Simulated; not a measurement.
## The substitutional impurity Zr_La in LaOF (P4/nmm) at charge +1

One charge state (+1) of a substitutional impurity in LaOF (P4/nmm), run in a cell of 24 host atoms with 1 La taken out and 1 Zr put in.

Program: an electronic-structure code. Level of theory: plane-wave PAW DFT, r2SCAN; relaxation and single points of a defect supercell at fixed charge in a uniform background. Results are calculated unless marked as measured.

### 1. Starting point

The cell holds 24 atoms: 7 La, 1 Zr, 8 O and 8 F. Cell: a = 8.196 Å, b = 8.196 Å, c = 8.196 Å, α = 120.3°, β = 120.3°, γ = 89.4°. It derives from LaOF (space group P4/nmm). Nearest the centre at fractional (0.358, 0.608, 0.250): Zr2 at 0.00 Å, O9 at 2.39 Å, O16 at 2.39 Å, O14 at 2.39 Å, O10 at 2.39 Å, F24 at 2.63 Å, F18 at 2.63 Å, F23 at 2.63 Å. The cell carries charge +1.

Screening for the image-charge correction: ε∞ = (3.78, 3.78, 3.33), ε0 = (17.96, 17.96, 12.95), computed on the host (DFPT, PBEsol, on the r2SCAN cell), and a cell off the functional's own equilibrium shifts the ionic part.

The cell's shortest repeat is 8.2 Å.

### 2. Relaxation, r2SCAN

Each atom starts 0.03 Å or so off its site in a random direction: a symmetric start keeps its symmetry, and would miss off-centre moves and Jahn–Teller distortions. Forces are taken at one point at (¼, ¼, ¼). The cell holds 1 electron fewer than the neutral one, with a uniform background that keeps it neutral on the whole.

The input, qp1.relax/input.yaml:

```yaml
crystal:
  lattice:
    - [-4.07678759, 4.07678759, 5.82578655]
    - [4.07678759, -4.07678759, 5.82578655]
    - [4.07678759, 4.07678759, -5.82578655]
  atoms:
    - { symbol: La, position: [0.3577858, 0.1077858, 0.75] }
    - { symbol: La, position: [0.3577858, 0.6077858, 0.25] }
    - { symbol: La, position: [0.8577858, 0.1077858, 0.25] }
    - { symbol: La, position: [0.8577858, 0.6077858, 0.75] }
    - { symbol: La, position: [0.3922142, 0.1422142, 0.25] }
    - { symbol: La, position: [0.3922142, 0.6422142, 0.75] }
    - { symbol: La, position: [0.8922142, 0.1422142, 0.75] }
    - { symbol: La, position: [0.8922142, 0.6422142, 0.25] }
    - { symbol: O, position: [0.25, 0.25, 0.0] }
    - { symbol: O, position: [0.25, 0.75, 0.5] }
    - { symbol: O, position: [0.75, 0.25, 0.5] }
    - { symbol: O, position: [0.75, 0.75, 0.0] }
    - { symbol: O, position: [0.0, 0.0, 0.5] }
    - { symbol: O, position: [0.0, 0.5, 0.0] }
    - { symbol: O, position: [0.5, 0.0, 0.0] }
    - { symbol: O, position: [0.5, 0.5, 0.5] }
    - { symbol: F, position: [0.25, 0.25, 0.5] }
    - { symbol: F, position: [0.25, 0.75, 0.0] }
    - { symbol: F, position: [0.75, 0.25, 0.0] }
    - { symbol: F, position: [0.75, 0.75, 0.5] }
    - { symbol: F, position: [0.0, 0.0, 0.0] }
    - { symbol: F, position: [0.0, 0.5, 0.5] }
    - { symbol: F, position: [0.5, 0.0, 0.5] }
    - { symbol: F, position: [0.5, 0.5, 0.0] }
  supercell: [1, 1, 1]
  defects: [{ substitution: { at: 1, symbol: Zr } }]
total_charge: 1
basis:
  ecutwfc: 500
  xc_grid: 2
hamiltonian:
  xc: r2scan
  pseudopotentials: { kind: paw, paw: { folder: soft_1 } }
kpoints:
  mp_grid: { grid: [1, 1, 1], shift: [0.25, 0.25, 0.25] }
scf:
  occupations: { method: fixed }
  max_iter: 80
output:
  forces: true
  charged_corrections:
    epsilon: [3.78, 3.78, 3.33]
    static_epsilon: [17.96, 17.96, 12.95]
relax:
  f_tol: 0.02
  max_steps: 80
  random_displacement: { amplitude: 0.03, seed: 2387 }
checkpoint:
  write: "../qp1.relax.run"
  compress: false
  write_wavefunctions: true
  write_every: 100000
```

Started as:

```sh
$ dft run input.yaml --threads 8 --pin off --max-ram 15073MiB --backend cpu --events-out ev --progress --plain --runs-dir out
```

Numbers of over 12 decimals in the logs are rounded to 6 here.

The program printed:

```text
[... repeated set-up lines and file paths are left out, and long positions are rounded to six places ...]
Engine: dft, x86_64-unknown-linux-gnu
Pseudopotentials: kind: paw
Pseudopotential: La, paw, valence charge 11, recommended cutoff 500 eV (meta_gga), soft_1/La.paw
Pseudopotential: Zr, paw, valence charge 12, recommended cutoff 500 eV (meta_gga), soft_1/Zr.paw
Pseudopotential: O, paw, valence charge 6, recommended cutoff 500 eV (meta_gga), soft_1/O.paw
Pseudopotential: F, paw, valence charge 7, recommended cutoff 500 eV (meta_gga), soft_1/F.paw
Functional definition: r2SCAN
  parameter k0 = 0.174
  parameter k1 = 0.065
  parameter a1 = 4.9479
  exchange = r2scan_x(k0 = k0, k1 = k1, a1 = a1)
  correlation = r2scan_c
Crystal: 24 atoms, lattice volume = 387.303 Å³
Basis set: ecut = 500 eV, 9825 PW (Γ), exchange–correlation on 120×120×120 points (8 copies of the dense FFT grid, shifted against one another)
Bands: 120, of which v1, the nominal top of the filled ones, is band 96 counted from 1 (95 counted from 0)
Symmetry: 1 space group operations
k-points: 1
Non-local potential: La, projectors of the file, l = 0: 3, l = 1: 2, l = 2: 2, l = 3: 3
Non-local potential: Zr, projectors of the file, l = 0: 3, l = 1: 2, l = 2: 2, l = 3: 1
Non-local potential: O, projectors of the file, l = 0: 2, l = 1: 2, l = 2: 1
Non-local potential: F, projectors of the file, l = 0: 2, l = 1: 2, l = 2: 1
PAW form: soft (Blöchl's): semilocal exchange-correlation on the pseudo side does not see the compensation charge
PAW frozen core: La, regenerated for the run's functional (the file was generated under x = pbe(κ = 0.804, μ = 0.219515), c = pbe(β = 0.066725))
PAW frozen core: Zr, regenerated for the run's functional (the file was generated under x = pbe(κ = 0.804, μ = 0.219515), c = pbe(β = 0.066725))
PAW frozen core: O, regenerated for the run's functional (the file was generated under x = pbe(κ = 0.804, μ = 0.219515), c = pbe(β = 0.066725))
PAW frozen core: F, regenerated for the run's functional (the file was generated under x = pbe(κ = 0.804, μ = 0.219515), c = pbe(β = 0.066725))
PAW one-centre angular grid: La, 974 points (default); XC on 160 Gauss nodes
PAW one-centre angular grid: Zr, 590 points (default); XC on 160 Gauss nodes
PAW one-centre angular grid: O, 302 points (default); XC on 160 Gauss nodes
PAW one-centre angular grid: F, 302 points (default); XC on 160 Gauss nodes
Initial density: superposition of atomic densities (chi_scale 0.1, normalization cell, long waves kept (reshape's long-wave potential 0.13 eV rms))
Initial wavefunctions: pseudopotential atomic-orbital guess
Functional: x = r2scan, c = r2scan; τ floored in thin density (d = 2e-4 eV/Å³)
SCF iter   1: F=—  HF=-59178.355091 eV  |F-HF|=—  |Δ(HF+E_count)|=         —  Δρ=2.11e-1  dr2=2.43e2  dr2_τ=5.59e0  ethr=3.10e-3  ⟨swp⟩=5.0  Hψ=399  notcnv=0  defer=7
preconditioner: auto → Resta (q_TF=auto, 2.427 Å⁻¹)  ε∞=5.4  [insulator: Δε(μ)=0.574 eV  Ē_g=11.741 eV  n_scr=96 (ndim 8)  ℏωp=24.6 eV  f_vac=0.000  ε∞_Penn≈5.4]
SCF iter   2: F=—  HF=-59146.710476 eV  |F-HF|=—  |Δ(HF+E_count)|=    3.16e1  Δρ=1.13e-1  dr2=3.29e1  dr2_τ=4.93e0  ethr=3.10e-3  ⟨swp⟩=7.0  Hψ=557  notcnv=0  defer=22
SCF iter   3: F=—  HF=-59140.072306 eV  |F-HF|=—  |Δ(HF+E_count)|=    6.64e0  Δρ=3.82e-2  dr2=7.78e0  dr2_τ=2.59e-1  ethr=3.10e-3  ⟨swp⟩=3.0  Hψ=221  notcnv=0  defer=22
SCF iter   4: F=—  HF=-59139.332408 eV  |F-HF|=—  |Δ(HF+E_count)|=   7.40e-1  Δρ=1.56e-2  dr2=1.92e0  dr2_τ=8.01e-2  ethr=3.10e-3  ⟨swp⟩=3.0  Hψ=221  notcnv=0  defer=22
SCF iter   5: F=—  HF=-59138.907929 eV  |F-HF|=—  |Δ(HF+E_count)|=   4.24e-1  Δρ=8.54e-3  dr2=3.90e-1  dr2_τ=1.16e-2  ethr=1.00e-3  ⟨swp⟩=3.0  Hψ=148  notcnv=0  defer=22
SCF iter   6: F=—  HF=-59138.833711 eV  |F-HF|=—  |Δ(HF+E_count)|=   7.42e-2  Δρ=6.38e-3  dr2=1.46e-1  dr2_τ=1.66e-2  ethr=2.03e-4  ⟨swp⟩=4.0  Hψ=218  notcnv=0  defer=22
SCF iter   7: F=—  HF=-59138.808387 eV  |F-HF|=—  |Δ(HF+E_count)|=   2.53e-2  Δρ=1.12e-3  dr2=5.41e-3  dr2_τ=4.21e-4  ethr=7.59e-5  ⟨swp⟩=4.0  Hψ=182  notcnv=0  defer=22
SCF iter   8: F=—  HF=-59138.809068 eV  |F-HF|=—  |Δ(HF+E_count)|=   6.81e-4  Δρ=9.95e-4  dr2=3.44e-3  dr2_τ=3.80e-4  ethr=2.82e-6  ⟨swp⟩=3.0  Hψ=212  notcnv=0  defer=22
SCF iter   9: F=—  HF=-59138.808577 eV  |F-HF|=—  |Δ(HF+E_count)|=   4.91e-4  Δρ=2.40e-4  dr2=2.03e-4  dr2_τ=1.37e-5  ethr=1.79e-6  ⟨swp⟩=2.0  Hψ=176  notcnv=0  defer=22
SCF iter  10: F=-59138.808565 eV  HF=-59138.808564 eV  |F-HF|=4.20e-7  |Δ(HF+E_count)|=   1.28e-5  Δρ=4.89e-5  dr2=8.64e-6  dr2_τ=7.66e-7  ethr=5.21e-9  ⟨swp⟩=3.0  Hψ=511  notcnv=0
SCF 1 converged in 10 iterations: F = -59138.808565 eV  dr2 = 8.64e-6
  greatest PAW one-centre occupation: 1.003 electrons in one spin orbital (limit 2), on the Zr atom at site 1 (counted from 0), in its partial waves of l = 0
relax step   1: F+E_penalty+E_count = -59138.80856454 eV  Δ(F+E_penalty+E_count) = +0.000e0 eV  max|allowed force component| = 3.687e0 eV/Å  Δτ_max = 0.0000 Å  (10 SCF iters, dr2 threshold 1.00e-5 eV, accepted)
[... the SCF cycles and remarks between the steps are left out from here to the last step ...]
relax step   2: F+E_penalty+E_count = -59141.01416970 eV  Δ(F+E_penalty+E_count) = -2.206e0 eV  max|allowed force component| = 6.686e-1 eV/Å  Δτ_max = 0.1949 Å  (7 SCF iters, dr2 threshold 1.00e-4 eV, accepted)
relax step   3: F+E_penalty+E_count = -59141.09687927 eV  Δ(F+E_penalty+E_count) = -8.271e-2 eV  max|allowed force component| = 1.746e-1 eV/Å  Δτ_max = 0.0514 Å  (5 SCF iters, dr2 threshold 2.79e-5 eV, accepted)
relax step   4: F+E_penalty+E_count = -59141.10619935 eV  Δ(F+E_penalty+E_count) = -9.320e-3 eV  max|allowed force component| = 5.219e-2 eV/Å  Δτ_max = 0.0250 Å  (6 SCF iters, dr2 threshold 1.91e-6 eV, accepted)
relax step   5: F+E_penalty+E_count = -59141.10798606 eV  Δ(F+E_penalty+E_count) = -1.787e-3 eV  max|allowed force component| = 5.955e-2 eV/Å  Δτ_max = 0.0130 Å  (6 SCF iters, accepted)
relax step   6: F+E_penalty+E_count = -59141.10849465 eV  Δ(F+E_penalty+E_count) = -5.086e-4 eV  max|allowed force component| = 2.002e-2 eV/Å  Δτ_max = 0.0051 Å  (5 SCF iters, accepted)
relax step   7: F+E_penalty+E_count = -59141.10860673 eV  Δ(F+E_penalty+E_count) = -1.121e-4 eV  max|allowed force component| = 5.878e-3 eV/Å  Δτ_max = 0.0023 Å  (5 SCF iters, accepted)
relax step   8: F+E_penalty+E_count = -59141.10862511 eV  Δ(F+E_penalty+E_count) = -1.838e-5 eV  max|allowed force component| = 3.305e-3 eV/Å  Δτ_max = 0.0009 Å  (4 SCF iters, accepted)
[...]
relax step  18: F+E_penalty+E_count = -59141.25795000 eV  Δ(F+E_penalty+E_count) = -7.777e-2 eV  max|allowed force component| = 2.800e-1 eV/Å  Δτ_max = 0.1950 Å  (7 SCF iters, dr2 threshold 6.08e-5 eV, accepted)
relax step  19: F+E_penalty+E_count = -59141.25093875 eV  Δ(F+E_penalty+E_count) = +7.011e-3 eV  max|allowed force component| = 5.568e-1 eV/Å  Δτ_max = 0.0846 Å  (6 SCF iters, dr2 threshold 7.84e-5 eV, rejected (line search))
relax step  20: F+E_penalty+E_count = -59141.27898208 eV  Δ(F+E_penalty+E_count) = -2.103e-2 eV  max|allowed force component| = 4.837e-2 eV/Å  Δτ_max = 0.0423 Å  (8 SCF iters, accepted)
SCF iter   1: F=—  HF=-59141.277620 eV  |F-HF|=—  |Δ(HF+E_count)|=         —  Δρ=7.32e-4  dr2=1.10e-3  dr2_τ=1.62e-2  ethr=5.59e-6  ⟨swp⟩=6.0  Hψ=256  notcnv=0  defer=22
SCF iter   2: F=—  HF=-59141.280414 eV  |F-HF|=—  |Δ(HF+E_count)|=   2.79e-3  Δρ=2.92e-4  dr2=1.92e-4  dr2_τ=2.33e-5  ethr=5.75e-7  ⟨swp⟩=2.0  Hψ=218  notcnv=0  defer=22
SCF iter   3: F=—  HF=-59141.280388 eV  |F-HF|=—  |Δ(HF+E_count)|=   2.65e-5  Δρ=8.83e-5  dr2=1.95e-5  dr2_τ=2.92e-6  ethr=1.00e-7  ⟨swp⟩=2.0  Hψ=186  notcnv=0  defer=22
SCF iter   4: F=—  HF=-59141.279689 eV  |F-HF|=—  |Δ(HF+E_count)|=   6.99e-4  Δρ=3.57e-5  dr2=3.44e-6  dr2_τ=4.97e-7  ethr=1.02e-8  ⟨swp⟩=2.0  Hψ=186  notcnv=0  defer=21
SCF iter   5: F=—  HF=-59141.279690 eV  |F-HF|=—  |Δ(HF+E_count)|=   5.02e-7  Δρ=1.05e-5  dr2=2.98e-7  dr2_τ=3.04e-8  ethr=1.79e-9  ⟨swp⟩=2.0  Hψ=186  notcnv=0  defer=21
SCF iter   6: F=-59141.279690 eV  HF=-59141.279690 eV  |F-HF|=1.21e-8  |Δ(HF+E_count)|=   1.48e-7  Δρ=3.74e-6  dr2=3.94e-8  dr2_τ=3.93e-9  ethr=5.21e-11  ⟨swp⟩=4.0  Hψ=412  notcnv=0
SCF 21 converged in 6 iterations: F = -59141.279690 eV  dr2 = 3.94e-8
relax step  21: F+E_penalty+E_count = -59141.27968978 eV  Δ(F+E_penalty+E_count) = -7.077e-4 eV  max|allowed force component| = 2.175e-3 eV/Å  Δτ_max = 0.0087 Å  (6 SCF iters, accepted)
NSCF: frozen V_eff on 1 k-points
the band table was solved once a step of the walk had ended and its energy, with any forces and stress, was formed, with the checks that follow a solve (782 applications of the Hamiltonian). They found nothing against the state; [...]
iter 1 solved again at ethr=2.06e-11 eV; its pass at ethr=3.10e-3 eV (dr2=3.96e-8 eV) is discarded
SCF iter   1: F=—  HF=-59141.279690 eV  |F-HF|=—  |Δ(HF+E_count)|=         —  Δρ=3.74e-6  dr2=3.93e-8  dr2_τ=3.93e-9  ethr=2.06e-11  ⟨swp⟩=1.0  Hψ=333  notcnv=0
SCF iter   2: F=-59141.279690 eV  HF=-59141.279690 eV  |F-HF|=2.79e-9  |Δ(HF+E_count)|=  5.82e-11  Δρ=1.36e-6  dr2=7.81e-9  dr2_τ=9.23e-10  ethr=2.05e-11  ⟨swp⟩=4.0  Hψ=399  notcnv=0
SCF 22 converged in 2 iterations: F = -59141.279690 eV  dr2 = 7.81e-9
NSCF: frozen V_eff on 1 k-points
the band table was solved once a step of the walk had ended and its energy, with any forces and stress, was formed, with the checks that follow a solve (549 applications of the Hamiltonian). They found nothing against the state; [...]
SCF converged after 2 iterations
Free energy (F): -59141.279690 eV
Harris-Foulkes:  -59141.279690 eV  (|F-HF|=2.79e-9)
Internal energy: -59141.279690 eV  (E = F + TS)
E sigma→0 (E₀):  -59141.279690 eV
Fermi energy:    7.326197 eV
--- Per-component energies (eV) ---
  E_band       = -702.040919
  E_kinetic    = 4553.796255
  E_local      = -10496.989567  (includes V_loc(G=0)·N_el)
  E_nonlocal   = 1774.097285
  E_hartree    = 3936.981357
  E_xc         = -2277.516612
  E_vxc        = -3025.869987  (∫ρ·V_xc dr)
  E_paw        = -44023.468127  (= ΣΔE_a)
  E_vpaw       = -1568.245227  (= ΣTr[D̂ρ^β])
  E_aug_tail   = 0.004438  (compensation charges beyond the density's cutoff)
  E_vtau       = 187.201966  (kinetic-family band-sum trace: ∫τ·v_τ [+ j·A + Jᵃ·Aᵃ] dr)
  E_ewald      = -12607.990875
  E_core_change = -0.193843  (= ΣΔE_core)
  E_smearing   = -0.000000  (= −TS)
  E_closure    = -0.000000  (closes the sum)
  E_deformation_potential = 17.730281  (in the stress; not in F)
  Σ components = -59141.279690   (vs F -59141.279690, Δ=0.00e0)
--- Forces (eV/Å), atoms counted from 1 ---
  atom   1  La    -0.00043294     0.00051252    -0.00080701
  atom   2  Zr     0.00088059    -0.00003304     0.00186403
  atom   3  La    -0.00012245    -0.00031166    -0.00035559
  atom   4  La     0.00022995    -0.00012068     0.00069520
  atom   5  La    -0.00016280     0.00080738    -0.00048560
  atom   6  La    -0.00036117     0.00050769    -0.00040365
  atom   7  La    -0.00015078    -0.00041634    -0.00115627
  atom   8  La    -0.00020671    -0.00022827    -0.00077802
  atom   9  O     -0.00217451    -0.00011910    -0.00047843
  atom  10  O      0.00197512     0.00002140    -0.00092597
  atom  11  O     -0.00029512     0.00007790    -0.00059185
  atom  12  O     -0.00006342     0.00037834    -0.00051065
  atom  13  O      0.00020130     0.00047633    -0.00090542
  atom  14  O      0.00001578    -0.00046436    -0.00156043
  atom  15  O      0.00020057    -0.00090808    -0.00067899
  atom  16  O      0.00066680     0.00057826    -0.00139112
  atom  17  F     -0.00020871     0.00002793    -0.00034659
  atom  18  F      0.00008630     0.00065755     0.00036918
  atom  19  F      0.00039098     0.00014832    -0.00008942
  atom  20  F     -0.00027934    -0.00078519     0.00035174
  atom  21  F     -0.00078341    -0.00020820     0.00082897
  atom  22  F      0.00084585     0.00074809     0.00087498
  atom  23  F     -0.00026155     0.00018563     0.00005339
  atom  24  F     -0.00002368    -0.00083080     0.00031716
  max |Σ_I F_I| component: 6.11e-3 eV/Å
--- Charged-cell corrections in eV (Makov–Payne, q = +1.000 e, ε = [17.960, 17.960, 12.950]) ---
  F (periodic)     = -59141.279690  (uncorrected; the corrections below are reported, never added to it)
  E_corr1          = +0.176952  (monopole, q²α_M/2ε̄L, of the cell on which ε is isotropic)
  F Makov-Payne    = -59141.102738  (F + E_corr1; no measured alignment; for a localised charge, not one spread in a band: unchecked)
  no potential alignment in this run, which stands beside a crystal: run the host's input off dft write-host-input, and read the two finished runs by dft place-levels (neither reads a slab, a wire or a sheet, whose cell leaves a vacuum)
--- Band table (eV) ---
  k-point 0: bands = ["-41.6949", "-23.2144", "-23.1288", "-23.1202", [... 112 left out ...] "13.2709", "13.2774", "13.3016", "13.3050"]
--- Relaxed structure (21 steps of the walk, 20 accepted, 0 SCFs on fresh bases) ---
  F+E_penalty+E_count = -59141.27968978 eV   max|allowed force component| = 2.175e-3 eV/Å
  atoms:
    - { symbol: La, position: [0.362059, 0.111938, 0.750049] }
    - { symbol: Zr, position: [0.336994, 0.586847, 0.250030] }
    - { symbol: La, position: [0.855907, 0.105780, 0.250035] }
    - { symbol: La, position: [0.858796, 0.608680, 0.750021] }
    - { symbol: La, position: [0.394738, 0.143451, 0.254939] }
    - { symbol: La, position: [0.394744, 0.639719, 0.751210] }
    - { symbol: La, position: [0.888682, 0.143459, 0.748872] }
    - { symbol: La, position: [0.888695, 0.639722, 0.245135] }
    - { symbol: O, position: [0.261288, 0.285955, 0.024825] }
    - { symbol: O, position: [0.261326, 0.736386, 0.475248] }
    - { symbol: O, position: [0.754408, 0.254280, 0.500044] }
    - { symbol: O, position: [0.754375, 0.754257, 1.434055085906772e-5] }
    - { symbol: O, position: [0.004272, -0.005074, 0.509235] }
    - { symbol: O, position: [0.013659, 0.502826, 0.010745] }
    - { symbol: O, position: [0.485852, -0.005072, -0.009165] }
    - { symbol: O, position: [0.492229, 0.502791, 0.489311] }
    - { symbol: F, position: [0.227463, 0.249440, 0.478026] }
    - { symbol: F, position: [0.298654, 0.730902, 0.067651] }
    - { symbol: F, position: [0.771590, 0.249371, 0.022079] }
    - { symbol: F, position: [0.663436, 0.730963, 0.432519] }
    - { symbol: F, position: [0.010093, -0.020228, -0.030109] }
    - { symbol: F, position: [0.010044, 0.540145, 0.530189] }
    - { symbol: F, position: [0.513769, 0.054428, 0.540786] }
    - { symbol: F, position: [0.513795, 0.472948, -0.040581] }
```

Elapsed: 42 s, on 8 threads of AMD EPYC 7B13 (Zen 3), shared host; peak memory 0.95 GiB; 4.4 min of CPU time.

Relaxation path:

```
step  energy less that of the first step (eV)  largest force component (eV/Å)
   1                                   0.0000                          3.6870
   2                                  -2.2056                          0.6686
   3                                  -2.2883                          0.1746
   4                                  -2.2976                          0.0522
   5                                  -2.2994                          0.0596
   6                                  -2.2999                          0.0200
   7                                  -2.3000                          0.0059
   8                                  -2.3001                          0.0033
   9                                  -2.3001                          0.0031
  10                                  -2.3001                          0.0097
  11                                  -2.3003                          0.0151
  12                                  -2.3007                          0.0259
  13                                  -2.3022                          0.0487
  14                                  -2.3066                          0.0878
  15                                  -2.3176                          0.1405
  16                                  -2.3395                          0.2028
  17                                  -2.3716                          0.2466
  18                                  -2.4494                          0.2800
  19                                  -2.4424                          0.5568
  20                                  -2.4704                          0.0484
  21                                  -2.4711                          0.0022
```

Relaxation step 19 was tried and not accepted.

The atoms that moved most (Å, from the sites as typed, ahead of the random displacement, the mean shift of all atoms taken out):

```
atom      dx      dy      dz  length
 F18   0.000   0.551  -0.229   0.597
 F20   0.001  -0.551  -0.229   0.597
 F23   0.332   0.000   0.152   0.366
 F24  -0.332   0.000   0.152   0.365
 F22   0.246   0.000   0.109   0.269
 F21  -0.246   0.000   0.109   0.269
 Zr2   0.000   0.000  -0.250   0.250
 O10  -0.202   0.000   0.124   0.237
```

The relaxed structure:

```xyz
24
Lattice="-4.0768 4.0768 5.8258 4.0768 -4.0768 5.8258 4.0768 4.0768 -5.8258" Properties=species:S:1:pos:R:3 pbc="T T T"
La    2.0381    4.0775   -1.6082
Zr    2.0379    0.0007    3.9255
La   -2.0388    4.0775    4.1459
La    2.0380    4.0773    4.1797
La    0.0149    2.0638    1.6502
La    4.0612    2.0638    1.6502
La    0.0149    6.0911    1.6503
La   -0.0156    2.0144    7.4761
O     0.2018    0.0006    3.0435
O     3.8742    0.0008    3.0438
O    -0.0003    4.0775    2.9633
O    -0.0004    0.0005    8.7889
O     2.0379    2.1141   -2.9714
O     2.0380   -1.9504    2.9463
O    -2.0388    1.9640    2.8543
O     2.0379    1.9518    2.9462
F     2.0384    1.8592   -0.0065
F     2.0380   -1.4864    5.6038
F    -2.0390    2.2190    5.8193
F     2.0386    1.4880    5.6037
F    -0.2464    0.0009    0.1164
F     4.3226    0.0004    0.1165
F     0.3320    4.0773    0.1597
F    -0.3320    0.0011    5.9850
```

The largest force component ends at 0.0022 eV/Å, within the tolerance of 0.02 eV/Å. The energy fell by 2.47 eV, counted from the randomly displaced start.

Neighbours of Zr2 at the end:

```
atom  distance (Å)
  O9         2.037
 O10         2.037
 O16         2.183
 O14         2.183
 F18         2.242
 F20         2.242
 F24         3.140
 F23         3.141
```

(Part 1 of 2 ends here.)

[Logs are printed without paths, hosts, clocks, repeated set-up lines and the standing remarks that a program may print on its own settings, such as how far it seeks lower states.]

[Hosts, paths, dates, database ids (printed as entryN), source tags and the programs' standing remarks are cut or masked in the printed files.]

[A defect's name tells the site on which it was built; relaxed atoms can leave that site.]

[For some hosts the program warned that the k-mesh of the response run may be too coarse for force constants and the static dielectric constant; such warnings are not shown here.]
